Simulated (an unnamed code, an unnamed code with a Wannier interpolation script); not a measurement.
**SnS (Pnma): what limits a Wannier interpolation of GW**

How do the Wannier model and the GW settings move the interpolated bands of SnS (Pnma)?

Main program and level: unnamed code; maximally localised Wannier functions, PBE, plane waves, PAW.

Most raw output is cut from this account.

## (1) Starting point

The structure is orthorhombic, space group Pnma (No. 62). Conventional cell: a = 11.200 Å, b = 3.987 Å, c = 4.334 Å, α = 90.00°, β = 90.00°, γ = 90.00°. Nearest to Sn lie 3 S at 2.63 to 2.67 Å. Nearest to S lie 3 Sn at 2.63 to 2.67 Å. Farther neighbours and most contacts between anions are not listed.

As a file:

```cif
data_structure
_symmetry_space_group_name_H-M 'Pnma'
_symmetry_Int_Tables_number 62
_cell_length_a 11.2000
_cell_length_b 3.9870
_cell_length_c 4.3340
_cell_angle_alpha 90.000
_cell_angle_beta 90.000
_cell_angle_gamma 90.000
_cell_volume 193.53
loop_
_atom_site_label
_atom_site_type_symbol
_atom_site_symmetry_multiplicity
_atom_site_Wyckoff_symbol
_atom_site_fract_x
_atom_site_fract_y
_atom_site_fract_z
_atom_site_occupancy
Sn1 Sn 4 c 0.11940 0.25000 0.11980 1
S1 S 4 c 0.85080 0.25000 0.47930 1
```

The cell and positions come from the Crystallography Open Database and are kept as given unless a step says otherwise. The default PAW set here is soft_2. Its files were made with PBE.

## (2) Wannier model on 4×8×8

Localised functions give a small Hamiltonian that interpolates between mesh points at no cost.

File input.yaml:

```yaml
crystal:
  lattice:
    - [11.2, 0.0, 0.0]
    - [0.0, 3.987, 0.0]
    - [0.0, 0.0, 4.334]
  atoms:
    - { symbol: Sn, position: [0.1194, 0.25, 0.1198] }
    - { symbol: Sn, position: [0.3806, 0.75, 0.6198] }
    - { symbol: Sn, position: [0.6194, 0.25, 0.3802] }
    - { symbol: Sn, position: [0.8806, 0.75, 0.8802] }
    - { symbol: S, position: [0.8508, 0.25, 0.4793] }
    - { symbol: S, position: [0.6492, 0.75, 0.9793] }
    - { symbol: S, position: [0.3508, 0.25, 0.0207] }
    - { symbol: S, position: [0.1492, 0.75, 0.5207] }
kpoints:
  mp_grid: { grid: [2, 4, 4] }
hamiltonian:
  xc: pbe
scf:
  occupations: { method: fixed }
  n_extra_bands: 102
output:
  wannier:
    kmesh: [4, 8, 8]
    projections:
      - { species: S, l: p, shell: 3 }
      - { species: Sn, l: s, shell: 5 }
      - { species: Sn, l: p, shell: 5 }
    minimise: true
    write_hr: true
    seedname: w
    conv_tol: 1.0e-07
    max_iter: 4000
    disentanglement:
      window: [-0.03, 15.84]
      frozen_window: [-0.03, 11.8]
      conv_tol: 1.0e-08
```

Command:

```sh
> dft run input.yaml --threads 3 --pin off --max-ram 92160MiB --backend cuda --events-out ev --progress --plain --runs-dir out --devices 1 --max-vram 13GiB  # rebuilt from the run's record
```

Run time: 21 s. Hardware: 1 × NVIDIA H100 80GB HBM3 (shared by 6 runs) with 3 threads of AMD EPYC 7R13 (Zen 3), shared host; peak memory 1.6 GiB.

Numbers from this step:

```yaml
gauge_invariant_spread: 65.70 Å²
diagonal_spread: 0.3379 Å²
off_diagonal_spread: 8.164 Å²
total_spread: 74.21 Å²
least_projectability: 0.3416
localisation_steps: 43
disentanglement_steps: 113
r_m_s_interpolation_error: 0.001412 eV
r_m_s_error_near_the_gap: 0.001934 eV
```

Near the gap the model misses directly solved bands by 1.9 meV r.m.s. and by 24 meV at most in the window tested. This tests the starting bands, not the corrections carried with them.

## (3) Wannier model on 2×4×4

Changes to input.yaml since step 2:

```diff
@@ -23,3 +23,3 @@
   wannier:
-    kmesh: [4, 8, 8]
+    kmesh: [2, 4, 4]
     projections:
```

Run time: 5.1 s. Hardware: 1 × NVIDIA H100 80GB HBM3 (shared by 6 runs) with 3 threads; peak memory 1.1 GiB.

Numbers from this step:

```yaml
gauge_invariant_spread: 56.51 Å²
diagonal_spread: 0.2962 Å²
off_diagonal_spread: 8.722 Å²
total_spread: 65.53 Å²
least_projectability: 0.3502
localisation_steps: 33
disentanglement_steps: 39
r_m_s_interpolation_error: 0.01571 eV
r_m_s_error_near_the_gap: 0.02169 eV
```

Near the gap the model misses directly solved bands by 21.7 meV r.m.s. and by 187 meV at most in the window tested. This tests the starting bands, not the corrections carried with them.

Frozen up to 3.50 eV; above it the model need not follow the bands. The electronic bands at the labelled points (eV, zero at the valence-band top; v1 is the highest filled band, c1 the lowest empty one):

| point | v4 | v3 | v2 | v1 | c1 | c2 | c3 | c4 |
| --- | --- | --- | --- | --- | --- | --- | --- | --- |
| Γ | -1.93 | -1.21 | -0.82 | -0.56 | 0.92 | 2.91 | 2.96 | 3.02 |
| halfway | -1.99 | -1.75 | -0.75 | -0.58 | 1.62 | 2.71 | 2.81 | 3.12 |
| X | -2.15 | -2.15 | -0.65 | -0.65 | 2.64 | 2.64 | 2.69 | 2.69 |
| halfway | -1.68 | -1.68 | -0.55 | -0.55 | 1.78 | 1.78 | 2.73 | 2.73 |
| S | -1.11 | -1.11 | -1.11 | -1.11 | 1.63 | 1.63 | 1.63 | 1.63 |
| halfway | -1.11 | -1.11 | -1.01 | -1.01 | 1.37 | 1.37 | 1.72 | 1.72 |
| Y | -1.04 | -1.04 | -0.95 | -0.95 | 1.25 | 1.25 | 1.65 | 1.65 |
| halfway | -1.76 | -0.86 | -0.80 | -0.27 | 1.15 | 1.41 | 2.52 | 2.63 |
| Γ | -1.93 | -1.21 | -0.82 | -0.56 | 0.92 | 2.91 | 2.96 | 3.02 |
| halfway | -1.37 | -1.18 | -0.59 | -0.30 | 1.38 | 1.48 | 2.47 | 2.59 |
| Z | -1.00 | -1.00 | -0.11 | -0.11 | 1.49 | 1.49 | 1.97 | 1.97 |
| halfway | -0.87 | -0.87 | -0.08 | -0.08 | 1.44 | 1.44 | 1.97 | 1.97 |
| U | -0.79 | -0.79 | -0.07 | -0.07 | 1.44 | 1.44 | 1.92 | 1.92 |
| halfway | -1.73 | -1.73 | -1.29 | -1.29 | 2.48 | 2.48 | 3.16 | 3.16 |
| R | -1.68 | -1.68 | -1.68 | -1.68 | 2.62 | 2.62 | 2.62 | 2.62 |
| halfway | -2.14 | -2.14 | -1.50 | -1.50 | 2.71 | 2.71 | 2.81 | 2.81 |
| T | -2.43 | -2.43 | -1.49 | -1.49 | 2.79 | 2.79 | 2.97 | 2.97 |
| halfway | -1.59 | -1.59 | -0.95 | -0.95 | 1.62 | 1.62 | 3.14 | 3.14 |
| Z | -1.00 | -1.00 | -0.11 | -0.11 | 1.49 | 1.49 | 1.97 | 1.97 |
| jump to X | -2.15 | -2.15 | -0.65 | -0.65 | 2.64 | 2.64 | 2.69 | 2.69 |
| halfway | -1.19 | -1.19 | -0.77 | -0.77 | 2.02 | 2.02 | 2.83 | 2.83 |
| U | -0.79 | -0.79 | -0.07 | -0.07 | 1.44 | 1.44 | 1.92 | 1.92 |
| jump to Y | -1.04 | -1.04 | -0.95 | -0.95 | 1.25 | 1.25 | 1.65 | 1.65 |
| halfway | -2.23 | -2.23 | -0.95 | -0.95 | 1.41 | 1.41 | 2.92 | 2.92 |
| T | -2.43 | -2.43 | -1.49 | -1.49 | 2.79 | 2.79 | 2.97 | 2.97 |
| jump to S | -1.11 | -1.11 | -1.11 | -1.11 | 1.63 | 1.63 | 1.63 | 1.63 |

The same for Kohn-Sham, solved directly:

| point | v4 | v3 | v2 | v1 | c1 | c2 | c3 | c4 |
| --- | --- | --- | --- | --- | --- | --- | --- | --- |
| Γ | -1.93 | -1.21 | -0.82 | -0.56 | 0.92 | 2.91 | 2.96 | 3.02 |
| X | -2.15 | -2.15 | -0.65 | -0.65 | 2.64 | 2.64 | 2.69 | 2.69 |
| S | -1.11 | -1.11 | -1.11 | -1.11 | 1.63 | 1.63 | 1.63 | 1.63 |
| Y | -1.04 | -1.04 | -0.95 | -0.95 | 1.25 | 1.25 | 1.65 | 1.65 |
| Γ | -1.93 | -1.21 | -0.82 | -0.56 | 0.92 | 2.91 | 2.96 | 3.02 |
| Z | -1.00 | -1.00 | -0.11 | -0.11 | 1.49 | 1.49 | 1.97 | 1.97 |
| U | -0.79 | -0.79 | -0.07 | -0.07 | 1.44 | 1.44 | 1.92 | 1.92 |
| R | -1.68 | -1.68 | -1.68 | -1.68 | 2.62 | 2.62 | 2.62 | 2.62 |
| T | -2.43 | -2.43 | -1.49 | -1.49 | 2.79 | 2.79 | 2.97 | 2.97 |
| Z | -1.00 | -1.00 | -0.11 | -0.11 | 1.49 | 1.49 | 1.97 | 1.97 |
| X | -2.15 | -2.15 | -0.65 | -0.65 | 2.64 | 2.64 | 2.69 | 2.69 |
| U | -0.79 | -0.79 | -0.07 | -0.07 | 1.44 | 1.44 | 1.92 | 1.92 |
| Y | -1.04 | -1.04 | -0.95 | -0.95 | 1.25 | 1.25 | 1.65 | 1.65 |
| T | -2.43 | -2.43 | -1.49 | -1.49 | 2.79 | 2.79 | 2.97 | 2.97 |

## (4) A faulty Wannier input

Changes to input.yaml since step 3:

```diff
@@ -33,5 +33,2 @@
     max_iter: 4000
-    disentanglement:
-      window: [-0.03, 15.84]
-      frozen_window: [-0.03, 11.8]
-      conv_tol: 1.0e-08
+    disentanglement: { window: [-0.03, 15.84] }
```

Run time: 8.5 s. Hardware: 1 × NVIDIA H100 80GB HBM3 (shared by 6 runs) with 3 threads; peak memory 1.1 GiB.

This step gave:

| Item | Value |
| --- | --- |
| gauge-invariant spread | 54.18 Å² |
| diagonal spread | 0.1693 Å² |
| off-diagonal spread | 7.558 Å² |
| total spread | 61.91 Å² |
| least projectability | 0.3560 |
| localisation steps | 33 |
| disentanglement steps | 84 |
| r.m.s. interpolation error | 0.09191 eV |
| r.m.s. error near the gap | 0.1387 eV |

No frozen window. Electronic bands along the path, in eV, zero at the valence-band top; v1 is the highest filled band, c1 the lowest empty one:

| point | v4 | v3 | v2 | v1 | c1 | c2 | c3 | c4 |
| --- | --- | --- | --- | --- | --- | --- | --- | --- |
| Γ | -1.93 | -1.19 | -0.80 | -0.54 | 0.94 | 3.23 | 3.36 | 3.39 |
| halfway | -1.99 | -1.73 | -0.74 | -0.56 | 1.63 | 3.18 | 3.31 | 3.44 |
| X | -2.15 | -2.15 | -0.63 | -0.63 | 2.68 | 2.68 | 3.40 | 3.40 |
| halfway | -1.64 | -1.64 | -0.54 | -0.54 | 1.79 | 1.79 | 2.83 | 2.83 |
| S | -1.11 | -1.11 | -1.11 | -1.11 | 1.63 | 1.63 | 1.63 | 1.63 |
| halfway | -1.11 | -1.11 | -1.01 | -1.01 | 1.37 | 1.37 | 1.71 | 1.71 |
| Y | -1.04 | -1.04 | -0.95 | -0.95 | 1.25 | 1.25 | 1.65 | 1.65 |
| halfway | -1.74 | -0.84 | -0.77 | -0.25 | 1.15 | 1.41 | 2.53 | 2.64 |
| Γ | -1.93 | -1.19 | -0.80 | -0.54 | 0.94 | 3.23 | 3.36 | 3.39 |
| halfway | -1.37 | -1.17 | -0.58 | -0.28 | 1.40 | 1.50 | 2.47 | 2.59 |
| Z | -1.00 | -1.00 | -0.11 | -0.11 | 1.49 | 1.49 | 1.97 | 1.97 |
| halfway | -0.87 | -0.87 | -0.08 | -0.08 | 1.44 | 1.44 | 1.97 | 1.97 |
| U | -0.79 | -0.79 | -0.07 | -0.07 | 1.44 | 1.44 | 1.92 | 1.92 |
| halfway | -1.73 | -1.73 | -1.25 | -1.25 | 2.56 | 2.56 | 3.19 | 3.19 |
| R | -1.68 | -1.68 | -1.68 | -1.68 | 3.10 | 3.10 | 3.10 | 3.10 |
| halfway | -2.13 | -2.13 | -1.44 | -1.44 | 2.92 | 2.92 | 3.05 | 3.05 |
| T | -2.42 | -2.42 | -1.39 | -1.39 | 2.80 | 2.80 | 2.99 | 2.99 |
| halfway | -1.58 | -1.58 | -0.93 | -0.93 | 1.65 | 1.65 | 3.14 | 3.14 |
| Z | -1.00 | -1.00 | -0.11 | -0.11 | 1.49 | 1.49 | 1.97 | 1.97 |
| jump to X | -2.15 | -2.15 | -0.63 | -0.63 | 2.68 | 2.68 | 3.40 | 3.40 |
| halfway | -1.16 | -1.16 | -0.75 | -0.75 | 2.04 | 2.04 | 2.87 | 2.87 |
| U | -0.79 | -0.79 | -0.07 | -0.07 | 1.44 | 1.44 | 1.92 | 1.92 |
| jump to Y | -1.04 | -1.04 | -0.95 | -0.95 | 1.25 | 1.25 | 1.65 | 1.65 |
| halfway | -2.23 | -2.23 | -0.94 | -0.94 | 1.42 | 1.42 | 2.92 | 2.92 |
| T | -2.42 | -2.42 | -1.39 | -1.39 | 2.80 | 2.80 | 2.99 | 2.99 |
| jump to S | -1.11 | -1.11 | -1.11 | -1.11 | 1.63 | 1.63 | 1.63 | 1.63 |

The same for Kohn-Sham, solved directly:

(Unchanged from step 3.)

The fault put into this input: nothing frozen.

## (5) G0W0: 2×4×4 mesh, 727 empty bands, screening to 140 eV

Now the one-shot GW correction: screening in the RPA, then the self-energy of the levels asked for.

This step: G0W0 on PBE, plane waves, PAW.

input.yaml, the sections that differ from step 4:

```yaml
scf:
  occupations: { method: fixed }
gw:
  n_empty_bands: 727
  ecut_chi: 140.0
  qp_bands: [v16, c10]
  screening: { model: contour_deformation }
# crystal, kpoints, hamiltonian: as in step 4
# output: removed
```

The job ended after 98 s (1 × NVIDIA H100 80GB HBM3 (shared by 6 runs) with 3 threads; peak memory 2.5 GiB; 3 min of CPU time).

The G0W0 gap on the mesh is 1.328 eV.

## (6) G0W0: 2×4×4 mesh, 338 empty bands, screening to 84 eV, plasmon pole

Changes to input.yaml since step 5:

```diff
@@ -21,5 +21,5 @@
 gw:
-  n_empty_bands: 727
-  ecut_chi: 140.0
+  n_empty_bands: 338
+  ecut_chi: 84
   qp_bands: [v16, c10]
-  screening: { model: contour_deformation }
+  screening: { model: godby_needs }
```

Wall time 2.1 min (1 × NVIDIA H100 80GB HBM3 (shared by 6 runs) with 3 threads); peak memory 2.2 GiB; 4.3 min of CPU time.

The G0W0 gap on the mesh is 1.199 eV.

## (7) Interpolated results

Times are wall times on 1 × NVIDIA H100 80GB HBM3 (shared by 6 runs) with 3 threads of AMD EPYC 7R13 (Zen 3), shared host, good to a factor of about two.

| GW mesh | empty bands | cutoff (eV) | frequency | gap on mesh (eV) | gap over zone (eV) | direct gap (eV) | valence width (eV) | GW time |
| --- | --- | --- | --- | --- | --- | --- | --- | --- |
| 2×4×4 | 727 | 140 | contour deformation | 1.328 | 0.962 | 1.161 | 8.341 | 98 s |
| 2×4×4 | 338 | 84 | plasmon pole | 1.199 | 0.891 | 1.071 | 8.616 | 2.1 min |

## (8) Summary of results

* 2×4×4 mesh, 727 empty bands, screening to 140 eV: 0.96 eV
* 2×4×4 mesh, 338 empty bands, screening to 84 eV, plasmon pole: 0.89 eV

The largest change, −0.07 eV in the gap over the zone, comes with 2×4×4 mesh, 338 empty bands, screening to 84 eV, plasmon pole. The first run is a reference, not a converged one, and where a row moves several settings no single cause can be named. Coarser Wannier mesh (2×4×4): the miss near the gap goes from 2 (the model on 4×8×8) to 22 meV and the total spread from 74.2 to 65.5 Å². Nothing frozen (2×4×4): the miss near the gap goes from 22 (the model on 2×4×4) to 139 meV and the total spread from 65.5 to 61.9 Å². With 2×4×4 mesh, 338 empty bands, screening to 84 eV, plasmon pole the gap over the zone moves by −0.07 eV and that on the mesh by −0.13 eV. Gaps over the zone and on the mesh differ where an edge lies off the mesh, or where a GW run starts from another density: the starting gap over the zone is 0.758 eV, on the GW meshes it is 0.989 eV. The 2×4×4 mesh is coarse for this cell (its supercell is 16 Å along the shortest edge). The RPA ε∞ on it, from the PBE start, is 12.51, 13.14 and 17.37; such meshes misread the long-range screening, most where the gap is narrow. The many-body steps are scalar-relativistic: spin-orbit coupling is not in them.

[Paths, hosts, dates, memory and timing lines, banners, echoed tables and standing remarks are left out of the program output.]

[Logs are printed without paths, hosts, clocks, repeated set-up lines and the standing remarks that a program may print on its own settings, such as how far it seeks lower states.]

[Runs of the session that timed out or met a known fault of the program may be left out.]

[Hosts, paths, dates, database ids (printed as entryN), source tags and the programs' standing remarks are cut or masked in the printed files.]
